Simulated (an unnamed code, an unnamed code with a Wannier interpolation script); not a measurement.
## Settings in Wannier-interpolated G0W0: PbI2 (P6_3mc)

Aim: vary the Wannier model and the GW settings for PbI2 (P6_3mc) and see what the interpolated bands lose.

Method: maximally localised Wannier functions, LDA, plane waves, PAW, in the unnamed code.

### Step 1. Set-up

The structure is hexagonal, space group P6_3mc (No. 186). The conventional cell has a = 4.557 Å, b = 4.557 Å, c = 13.958 Å, α = 90.00°, β = 90.00°, γ = 120.00°. Nearest to Pb lie 6 I at 3.22 Å. Nearest to I lie 3 Pb at 3.22 Å. Nearest to I lie 3 Pb at 3.22 Å. Farther neighbours and most contacts between anions are not listed.

As a file:

```cif
data_structure
_symmetry_space_group_name_H-M 'P 1'
_symmetry_Int_Tables_number 1
_cell_length_a 4.5570
_cell_length_b 4.5570
_cell_length_c 13.9580
_cell_angle_alpha 90.000
_cell_angle_beta 90.000
_cell_angle_gamma 120.000
_cell_volume 251.02
loop_
_atom_site_label
_atom_site_type_symbol
_atom_site_fract_x
_atom_site_fract_y
_atom_site_fract_z
_atom_site_occupancy
Pb1 Pb 0.33333 0.66667 0.00000 1
Pb2 Pb 0.66667 0.33333 0.50000 1
I3 I 0.33333 0.66667 0.36700 1
I4 I 0.66667 0.33333 0.86700 1
I5 I 0.00000 0.00000 0.63300 1
I6 I 0.00000 0.00000 0.13300 1
```

The cell and positions come from the Crystallography Open Database and are kept as given unless a step says otherwise. This is not the form that PbI2 usually takes at ambient conditions. Spin-orbit coupling is left out unless a step names it. The default PAW set here is soft_2. Its files were made with PBE.

### Step 2. Wannier model on 12×12×4

Localised functions give a small Hamiltonian that interpolates between mesh points at no cost.

Contents of input.yaml:

```yaml
crystal:
  lattice:
    - [4.557, 0.0, 0.0]
    - [-2.2785, 3.946477765, 0.0]
    - [0.0, 0.0, 13.958]
  atoms:
    - { symbol: Pb, position: [0.3333333333, 0.6666666667, 0.0] }
    - { symbol: Pb, position: [0.6666666667, 0.3333333333, 0.5] }
    - { symbol: I, position: [0.3333333333, 0.6666666667, 0.367] }
    - { symbol: I, position: [0.6666666667, 0.3333333333, 0.867] }
    - { symbol: I, position: [0.0, 0.0, 0.633] }
    - { symbol: I, position: [0.0, 0.0, 0.133] }
kpoints:
  mp_grid: { grid: [6, 6, 2] }
hamiltonian:
  xc: lda
scf:
  occupations: { method: fixed }
  n_extra_bands: 133
output:
  wannier:
    kmesh: [12, 12, 4]
    projections: [{ species: I, l: p, shell: 5 }, { species: Pb, l: p, shell: 6 }]
    minimise: true
    write_hr: true
    seedname: w
    conv_tol: 1.0e-07
    max_iter: 4000
    disentanglement:
      window: [1.37, 10.99]
      frozen_window: [1.37, 7.99]
      conv_tol: 1.0e-08
```

On the command line:

```bash
$ dft run input.yaml --threads 3 --pin off --max-ram 92160MiB --backend cuda --events-out ev --progress --plain --runs-dir out --devices 1 --max-vram 13GiB  # rebuilt from the run's record
```

Numbers of over 12 decimals in the logs are rounded to 6 here.

The program printed:

```text
scf.n_extra_bands = 133 over 48 filled bands (N_el = 96.0): the run solves 181 bands
GPUs: using 1 of 1 available (devices: 1).
Engine: dft, x86_64-unknown-linux-gnu
Pseudopotentials: kind: paw
Pseudopotential: Pb, paw, valence charge 14, recommended cutoff 420 eV (normal), Pb.paw
Pseudopotential: I, paw, valence charge 17, recommended cutoff 420 eV (normal), I.paw
Functional definition: SPW92
  exchange = slater_x
  correlation = pw_c
device memory: the entry about to start is reckoned to put 5.5 GiB on a device that reports 43.7 GiB free (of which the cap on the GPU budget leaves the run 13.0 GiB)
GPU FFT provider: cuFFT
GPU libraries: cuBLAS 13.8.2, cuFFT 12.4.0, cuSOLVER 12.3.4
Crystal: 6 atoms, lattice volume = 251.022 Å³
Basis set: ecut = 420 eV, 4937 PW (Γ)
Bands: 181, of which v1, the nominal top of the filled ones, is band 48 counted from 1 (47 counted from 0)
Symmetry: 12 space group operations
Space group: P63mc (ITA 186), of the structure as read, at distance tolerance 6.3e-5 Å
k-points: 14 of 72
Non-local potential: Pb, projectors of the file, l = 0: 2, l = 1: 2, l = 2: 2, l = 3: 2
Non-local potential: I, projectors of the file, l = 0: 2, l = 1: 2, l = 2: 2, l = 3: 2
PAW form: soft (Blöchl's): semilocal exchange-correlation on the pseudo side does not see the compensation charge
PAW frozen core: Pb, regenerated for the run's functional, and the local potential with it (the file was generated under x = pbe(κ = 0.804, μ = 0.219515), c = pbe(β = 0.066725))
PAW frozen core: I, regenerated for the run's functional, and the local potential with it (the file was generated under x = pbe(κ = 0.804, μ = 0.219515), c = pbe(β = 0.066725))
PAW one-centre angular grid: Pb, 590 points (default); XC on 64 Gauss nodes
PAW one-centre angular grid: I, 590 points (default); XC on 64 Gauss nodes
Initial density: superposition of atomic densities (neutral atoms: chi_scale 0, normalization atom), corrected by the library's trained network
Initial wavefunctions: pseudopotential atomic-orbital guess
GPU buffer pool allocated for 98304 grid points (all kernels)
GPU transforms: local potential and band sums: pruned to the plane-wave sphere, on 30×32×96
Functional: x = slater, c = lda
SCF iter   1: F=—  HF=-52631.617967 eV  |F-HF|=—  |Δ(HF+E_count)|=         —  Δρ=3.93e-3  dr2=2.52e-2  ethr=1.77e-3  ⟨swp⟩=5.0  Hψ=8603  notcnv=0  defer=1831
preconditioner: auto → Resta (q_TF=auto, 2.324 Å⁻¹)  ε∞=1.4  [insulator: Δε(μ)=1.998 eV  Ē_g=28.858 eV  n_scr=52 (ndim 8)  ℏωp=17.5 eV  f_vac=0.120  ε∞_Penn≈1.4]
SCF iter   2: F=—  HF=-52631.607160 eV  |F-HF|=—  |Δ(HF+E_count)|=   1.08e-2  Δρ=2.01e-3  dr2=4.95e-3  ethr=2.62e-5  ⟨swp⟩=2.4  Hψ=3288  notcnv=0  defer=1833
SCF iter   3: F=—  HF=-52631.607210 eV  |F-HF|=—  |Δ(HF+E_count)|=   5.00e-5  Δρ=4.04e-4  dr2=6.85e-4  ethr=5.16e-6  ⟨swp⟩=2.0  Hψ=1183  notcnv=0  defer=1833
SCF iter   4: F=—  HF=-52631.607317 eV  |F-HF|=—  |Δ(HF+E_count)|=   1.08e-4  Δρ=1.31e-4  dr2=1.05e-4  ethr=7.14e-7  ⟨swp⟩=2.0  Hψ=1461  notcnv=0  defer=1833
SCF iter   5: F=—  HF=-52631.606450 eV  |F-HF|=—  |Δ(HF+E_count)|=   8.67e-4  Δρ=5.83e-5  dr2=1.52e-5  ethr=1.10e-7  ⟨swp⟩=2.5  Hψ=1198  notcnv=0  defer=1833
SCF iter   6: F=—  HF=-52631.606972 eV  |F-HF|=—  |Δ(HF+E_count)|=   5.21e-4  Δρ=2.43e-5  dr2=2.96e-6  ethr=1.58e-8  ⟨swp⟩=2.7  Hψ=1167  notcnv=0  defer=1824
SCF iter   7: F=—  HF=-52631.606971 eV  |F-HF|=—  |Δ(HF+E_count)|=   4.77e-7  Δρ=5.84e-6  dr2=2.92e-7  ethr=3.08e-9  ⟨swp⟩=2.5  Hψ=1210  notcnv=0  defer=1822
SCF iter   8: F=-52631.606971 eV  HF=-52631.606971 eV  |F-HF|=2.81e-8  |Δ(HF+E_count)|=   6.47e-8  Δρ=2.50e-6  dr2=3.41e-8  ethr=1.04e-10  ⟨swp⟩=18.0  Hψ=25874  notcnv=0
SCF 1 converged in 8 iterations: F = -52631.606971 eV  dr2 = 3.41e-8
[...]
device memory: the entry about to start is reckoned to put 6.5 GiB (of the 6.7 GiB reckoned in all, the device holds 0.2 GiB already) on a device that reports 41.0 GiB free (of which the cap on the GPU budget leaves the run 12.8 GiB)
NSCF: frozen V_eff on 14 k-points
[...]
device memory: the entry about to start is reckoned to put 5.3 GiB on a device that reports 39.9 GiB free (of which the cap on the GPU budget leaves the run 13.0 GiB)
NSCF: frozen V_eff on 60 k-points
the Wannier pass solved 60 of the 576 points of its mesh, and has the states at the others by symmetry: states obtained by the crystal's operations at points that were solved too leave a residual of 4.59e-13 eV (read by the count's bands and the next), within 4.76e-6 eV
SCF converged after 8 iterations
Free energy (F): -52631.606971 eV
Harris-Foulkes:  -52631.606971 eV  (|F-HF|=2.81e-8)
Internal energy: -52631.606971 eV  (E = F + TS)
E sigma→0 (E₀):  -52631.606971 eV
Fermi energy:    4.856319 eV
--- Per-component energies (eV) ---
  E_band       = -1769.572298
  E_kinetic    = 1332.462883
  E_local      = -11014.989737  (includes V_loc(G=0)·N_el)
  E_nonlocal   = 363.956003
  E_hartree    = 5335.242590
  E_xc         = -947.654732
  E_vxc        = -781.472818  (∫ρ·V_xc dr)
  E_paw        = -38837.952484  (= ΣΔE_a)
  E_vpaw       = -2340.006014  (= ΣTr[D̂ρ^β])
  E_aug_tail   = 0.000309  (compensation charges beyond the density's cutoff)
  E_ewald      = -8865.641237
  E_core_change = 2.969433  (= ΣΔE_core)
  E_smearing   = -0.000000  (= −TS)
  E_closure    = 0.000000  (closes the sum)
  Σ components = -52631.606971   (vs F -52631.606971, Δ=0.00e0)
--- Band table (eV; the first three rows and the last of 14) ---
  k-point 0: bands = [... 44 lower, 4.1120, 4.1156, 4.1156, 4.8563, 6.8877, 7.1381, 7.9427, 7.9427, ... 129 higher]
  k-point 1: bands = [... 44 lower, 4.0475, 4.0475, 4.5634, 4.5634, 7.0138, 7.0138, 7.9916, 7.9916, ... 129 higher]
  k-point 2: bands = [... 44 lower, 4.1730, 4.2325, 4.5185, 4.6826, 7.3646, 7.6644, 8.0634, 8.1708, ... 129 higher]
  k-point 13: bands = [... 44 lower, 3.6816, 3.6816, 4.4486, 4.4486, 8.4663, 8.4663, 8.5255, 8.5255, ... 129 higher]
Wannier search: line search 1 of at most 4000: gauge-dependent spread (as the search counts it) 0.6710849 Å², largest recent change 5.8e-1 Å² and fall left 6.5e-5 Å² against conv_tol 1.0e-7 Å², 0 stops escaped
```

It took 48 s on 1 × NVIDIA H100 80GB HBM3 (shared by 6 runs) with 3 threads of AMD EPYC 7R13 (Zen 3), shared host; peak memory 3.3 GiB; 58 s of CPU time.

Reading the cycles: dr2 is the Hartree energy of the density residual (eV), the measure of convergence; HF is the Harris–Foulkes estimate of the energy, which meets the free energy F at convergence.

Numbers from this step:

```
gauge-invariant spread     : 53.31 Å²
diagonal spread            : 0.06472 Å²
off-diagonal spread        : 0.5695 Å²
total spread               : 53.95 Å²
least projectability       : 0.6398
localisation steps         : 34
disentanglement steps      : 79
r.m.s. interpolation error : 3.50e-5 eV
r.m.s. error near the gap  : 3.52e-5 eV
```

Near the gap the model misses directly solved bands by 0.0 meV r.m.s. and by 0 meV at most in the window tested. This tests the starting bands, not the corrections carried with them.

### Step 3. Wannier model on 6×6×2

input.yaml, as its differences from that of step 2:

```diff
@@ -21,3 +21,3 @@
   wannier:
-    kmesh: [12, 12, 4]
+    kmesh: [6, 6, 2]
     projections: [{ species: I, l: p, shell: 5 }, { species: Pb, l: p, shell: 6 }]
```

The program printed:

```text
[...]
GPUs: using 1 of 1 available (devices: 1).
[...]
GPU FFT provider: cuFFT
GPU libraries: cuBLAS 13.8.2, cuFFT 12.4.0, cuSOLVER 12.3.4
Crystal: 6 atoms, lattice volume = 251.022 Å³
Basis set: ecut = 420 eV, 4937 PW (Γ)
Bands: 181, of which v1, the nominal top of the filled ones, is band 48 counted from 1 (47 counted from 0)
Symmetry: 12 space group operations
[...]
k-points: 14 of 72
[...]
GPU buffer pool allocated for 98304 grid points (all kernels)
[...]
SCF iter   1: F=—  HF=-52631.617967 eV  |F-HF|=—  |Δ(HF+E_count)|=         —  Δρ=3.93e-3  dr2=2.52e-2  ethr=1.77e-3  ⟨swp⟩=5.0  Hψ=8603  notcnv=0  defer=1831
[...]
SCF iter   8: F=-52631.606971 eV  HF=-52631.606971 eV  |F-HF|=2.81e-8  |Δ(HF+E_count)|=   6.47e-8  Δρ=2.50e-6  dr2=3.41e-8  ethr=1.04e-10  ⟨swp⟩=18.0  Hψ=25874  notcnv=0
SCF 1 converged in 8 iterations: F = -52631.606971 eV  dr2 = 3.41e-8
[...]
NSCF: frozen V_eff on 14 k-points
[...]
SCF converged after 8 iterations
Free energy (F): -52631.606971 eV
[...]
Internal energy: -52631.606971 eV  (E = F + TS)
E sigma→0 (E₀):  -52631.606971 eV
Fermi energy:    4.856319 eV
[...]
--- Band table (eV; the first three rows and the last of 14) ---
  k-point 0: bands = [... 44 lower, 4.1120, 4.1156, 4.1156, 4.8563, 6.8877, 7.1381, 7.9427, 7.9427, ... 129 higher]
  k-point 1: bands = [... 44 lower, 4.0475, 4.0475, 4.5634, 4.5634, 7.0138, 7.0138, 7.9916, 7.9916, ... 129 higher]
  k-point 2: bands = [... 44 lower, 4.1730, 4.2325, 4.5185, 4.6826, 7.3646, 7.6644, 8.0634, 8.1708, ... 129 higher]
  k-point 13: bands = [... 44 lower, 3.6816, 3.6816, 4.4486, 4.4486, 8.4663, 8.4663, 8.5255, 8.5255, ... 129 higher]
[...]
```

The job ended after 12 s (1 × NVIDIA H100 80GB HBM3 (shared by 6 runs) with 3 threads; peak memory 1.3 GiB).

Numbers from this step:

* gauge-invariant spread: 50.59 Å²
* diagonal spread: 0.06389 Å²
* off-diagonal spread: 0.9014 Å²
* total spread: 51.56 Å²
* least projectability: 0.6453
* localisation steps: 31
* disentanglement steps: 30
* r.m.s. interpolation error: 0.003210 eV
* r.m.s. error near the gap: 0.003422 eV

Near the gap the model misses directly solved bands by 3.4 meV r.m.s. and by 18 meV at most in the window tested. This tests the starting bands, not the corrections carried with them.

Frozen up to 3.13 eV; above it the model need not follow the bands. The electronic bands at the labelled points (eV, zero at the valence-band top; v1 is the highest filled band, c1 the lowest empty one):

```
    point     v4     v3     v2     v1    c1    c2    c3    c4
        Γ  -0.74  -0.74  -0.74   0.00  2.03  2.28  3.09  3.09
  halfway  -0.77  -0.69  -0.50  -0.21  2.51  3.04  3.46  3.68
        M  -1.05  -0.90  -0.77  -0.68  2.70  3.14  3.57  3.87
  halfway  -0.97  -0.90  -0.47  -0.45  3.26  3.37  3.60  3.63
        K  -1.38  -0.77  -0.27  -0.27  3.19  3.51  3.51  4.17
  halfway  -1.04  -0.72  -0.44  -0.14  3.12  3.18  3.27  3.68
        Γ  -0.74  -0.74  -0.74   0.00  2.03  2.28  3.09  3.09
  halfway  -0.76  -0.76  -0.57  -0.08  2.07  2.25  3.10  3.10
        A  -0.81  -0.81  -0.29  -0.29  2.16  2.16  3.14  3.14
  halfway  -0.83  -0.83  -0.42  -0.42  2.83  2.83  3.57  3.57
        L  -0.95  -0.95  -0.58  -0.58  2.85  2.85  3.79  3.79
  halfway  -1.07  -1.07  -0.39  -0.39  3.25  3.25  3.75  3.75
        H  -1.17  -1.17  -0.41  -0.41  3.61  3.61  3.67  3.67
  halfway  -0.74  -0.74  -0.29  -0.29  3.04  3.04  3.50  3.50
        A  -0.81  -0.81  -0.29  -0.29  2.16  2.16  3.14  3.14
jump to L  -0.95  -0.95  -0.58  -0.58  2.85  2.85  3.79  3.79
  halfway  -1.09  -0.82  -0.80  -0.56  2.73  3.04  3.63  3.95
        M  -1.05  -0.90  -0.77  -0.68  2.70  3.14  3.57  3.87
jump to H  -1.17  -1.17  -0.41  -0.41  3.61  3.61  3.67  3.67
  halfway  -1.28  -0.88  -0.33  -0.33  3.33  3.56  3.56  4.02
        K  -1.38  -0.77  -0.27  -0.27  3.19  3.51  3.51  4.17
```

The same for Kohn-Sham, solved directly:

| point | v4 | v3 | v2 | v1 | c1 | c2 | c3 | c4 |
| --- | --- | --- | --- | --- | --- | --- | --- | --- |
| Γ | -0.74 | -0.74 | -0.74 | 0.00 | 2.03 | 2.28 | 3.09 | 3.09 |
| M | -1.05 | -0.90 | -0.77 | -0.68 | 2.70 | 3.14 | 3.57 | 3.87 |
| K | -1.38 | -0.77 | -0.27 | -0.27 | 3.19 | 3.51 | 3.51 | 4.17 |
| Γ | -0.74 | -0.74 | -0.74 | 0.00 | 2.03 | 2.28 | 3.09 | 3.09 |
| A | -0.81 | -0.81 | -0.29 | -0.29 | 2.16 | 2.16 | 3.14 | 3.14 |
| L | -0.95 | -0.95 | -0.58 | -0.58 | 2.85 | 2.85 | 3.79 | 3.79 |
| H | -1.17 | -1.17 | -0.41 | -0.41 | 3.61 | 3.61 | 3.67 | 3.67 |
| A | -0.81 | -0.81 | -0.29 | -0.29 | 2.16 | 2.16 | 3.14 | 3.14 |
| L | -0.95 | -0.95 | -0.58 | -0.58 | 2.85 | 2.85 | 3.79 | 3.79 |
| M | -1.05 | -0.90 | -0.77 | -0.68 | 2.70 | 3.14 | 3.57 | 3.87 |
| H | -1.17 | -1.17 | -0.41 | -0.41 | 3.61 | 3.61 | 3.67 | 3.67 |
| K | -1.38 | -0.77 | -0.27 | -0.27 | 3.19 | 3.51 | 3.51 | 4.17 |

### Step 4. A faulty Wannier input

input.yaml, as its differences from that of step 3:

```diff
@@ -22,3 +22,3 @@
     kmesh: [6, 6, 2]
-    projections: [{ species: I, l: p, shell: 5 }, { species: Pb, l: p, shell: 6 }]
+    projections: [{ species: Pb, l: p, shell: 6 }]
     minimise: true
```

The program printed:

```text
scf.n_extra_bands = 133 over 48 filled bands (N_el = 96.0): the run solves 181 bands
GPUs: using 1 of 1 available (devices: 1).
Engine: dft, x86_64-unknown-linux-gnu
Pseudopotentials: kind: paw
Pseudopotential: Pb, paw, valence charge 14, recommended cutoff 420 eV (normal), Pb.paw
Pseudopotential: I, paw, valence charge 17, recommended cutoff 420 eV (normal), I.paw
Functional definition: SPW92
  exchange = slater_x
  correlation = pw_c
device memory: the entry about to start is reckoned to put 5.5 GiB on a device that reports 23.0 GiB free (of which the cap on the GPU budget leaves the run 13.0 GiB)
GPU FFT provider: cuFFT
GPU libraries: cuBLAS 13.8.2, cuFFT 12.4.0, cuSOLVER 12.3.4
Crystal: 6 atoms, lattice volume = 251.022 Å³
Basis set: ecut = 420 eV, 4937 PW (Γ)
Bands: 181, of which v1, the nominal top of the filled ones, is band 48 counted from 1 (47 counted from 0)
Symmetry: 12 space group operations
Space group: P63mc (ITA 186), of the structure as read, at distance tolerance 6.3e-5 Å
k-points: 14 of 72
Non-local potential: Pb, projectors of the file, l = 0: 2, l = 1: 2, l = 2: 2, l = 3: 2
Non-local potential: I, projectors of the file, l = 0: 2, l = 1: 2, l = 2: 2, l = 3: 2
PAW form: soft (Blöchl's): semilocal exchange-correlation on the pseudo side does not see the compensation charge
PAW frozen core: Pb, regenerated for the run's functional, and the local potential with it (the file was generated under x = pbe(κ = 0.804, μ = 0.219515), c = pbe(β = 0.066725))
[...]
NSCF: frozen V_eff on 17 k-points
the Wannier pass solved 17 of the 72 points of its mesh, and has the states at the others by symmetry: states obtained by the crystal's operations at points that were solved too leave a residual of 5.24e-13 eV (read by the count's bands and the next), within 6.67e-6 eV
SCF converged after 8 iterations
Free energy (F): -52631.606971 eV
Harris-Foulkes:  -52631.606971 eV  (|F-HF|=2.81e-8)
Internal energy: -52631.606971 eV  (E = F + TS)
E sigma→0 (E₀):  -52631.606971 eV
Fermi energy:    4.856319 eV
--- Per-component energies (eV) ---
  E_band       = -1769.572298
  E_kinetic    = 1332.462883
  E_local      = -11014.989737  (includes V_loc(G=0)·N_el)
  E_nonlocal   = 363.956003
  E_hartree    = 5335.242590
  E_xc         = -947.654732
  E_vxc        = -781.472818  (∫ρ·V_xc dr)
  E_paw        = -38837.952484  (= ΣΔE_a)
  E_vpaw       = -2340.006014  (= ΣTr[D̂ρ^β])
  E_aug_tail   = 0.000309  (compensation charges beyond the density's cutoff)
  E_ewald      = -8865.641237
  E_core_change = 2.969433  (= ΣΔE_core)
  E_smearing   = -0.000000  (= −TS)
  E_closure    = 0.000000  (closes the sum)
  Σ components = -52631.606971   (vs F -52631.606971, Δ=0.00e0)
--- Band table (eV; the first three rows and the last of 14) ---
  k-point 0: bands = [... 44 lower, 4.1120, 4.1156, 4.1156, 4.8563, 6.8877, 7.1381, 7.9427, 7.9427, ... 129 higher]
  k-point 1: bands = [... 44 lower, 4.0475, 4.0475, 4.5634, 4.5634, 7.0138, 7.0138, 7.9916, 7.9916, ... 129 higher]
  k-point 2: bands = [... 44 lower, 4.1730, 4.2325, 4.5185, 4.6826, 7.3646, 7.6644, 8.0634, 8.1708, ... 129 higher]
  k-point 13: bands = [... 44 lower, 3.6816, 3.6816, 4.4486, 4.4486, 8.4663, 8.4663, 8.5255, 8.5255, ... 129 higher]
WARN: one of the run's output files is refused, and neither it nor the files that depend on it are written in full: <dir> frozen window holds 16 > num_wann = 6 bands at ik = 0 (ik counts from 0, the k-points of the .win, .mmn and .eig files from 1)
```

The job ended after 9.9 s (1 × NVIDIA H100 80GB HBM3 (shared by 6 runs) with 3 threads; peak memory 1.3 GiB).

The run ended with an error after its SCF cycle had converged; no result of it is taken.

The fault put into this input: trial orbitals that do not span the target bands.

(Part 1 of 2 ends here.)

[Paths, hosts, dates, memory and timing lines, banners, echoed tables and standing remarks are left out of the program output.]

[Logs are printed without paths, hosts, clocks, repeated set-up lines and the standing remarks that a program may print on its own settings, such as how far it seeks lower states.]

[Runs of the session that timed out or met a known fault of the program may be left out.]

[Hosts, paths, dates, database ids (printed as entryN), source tags and the programs' standing remarks are cut or masked in the printed files.]
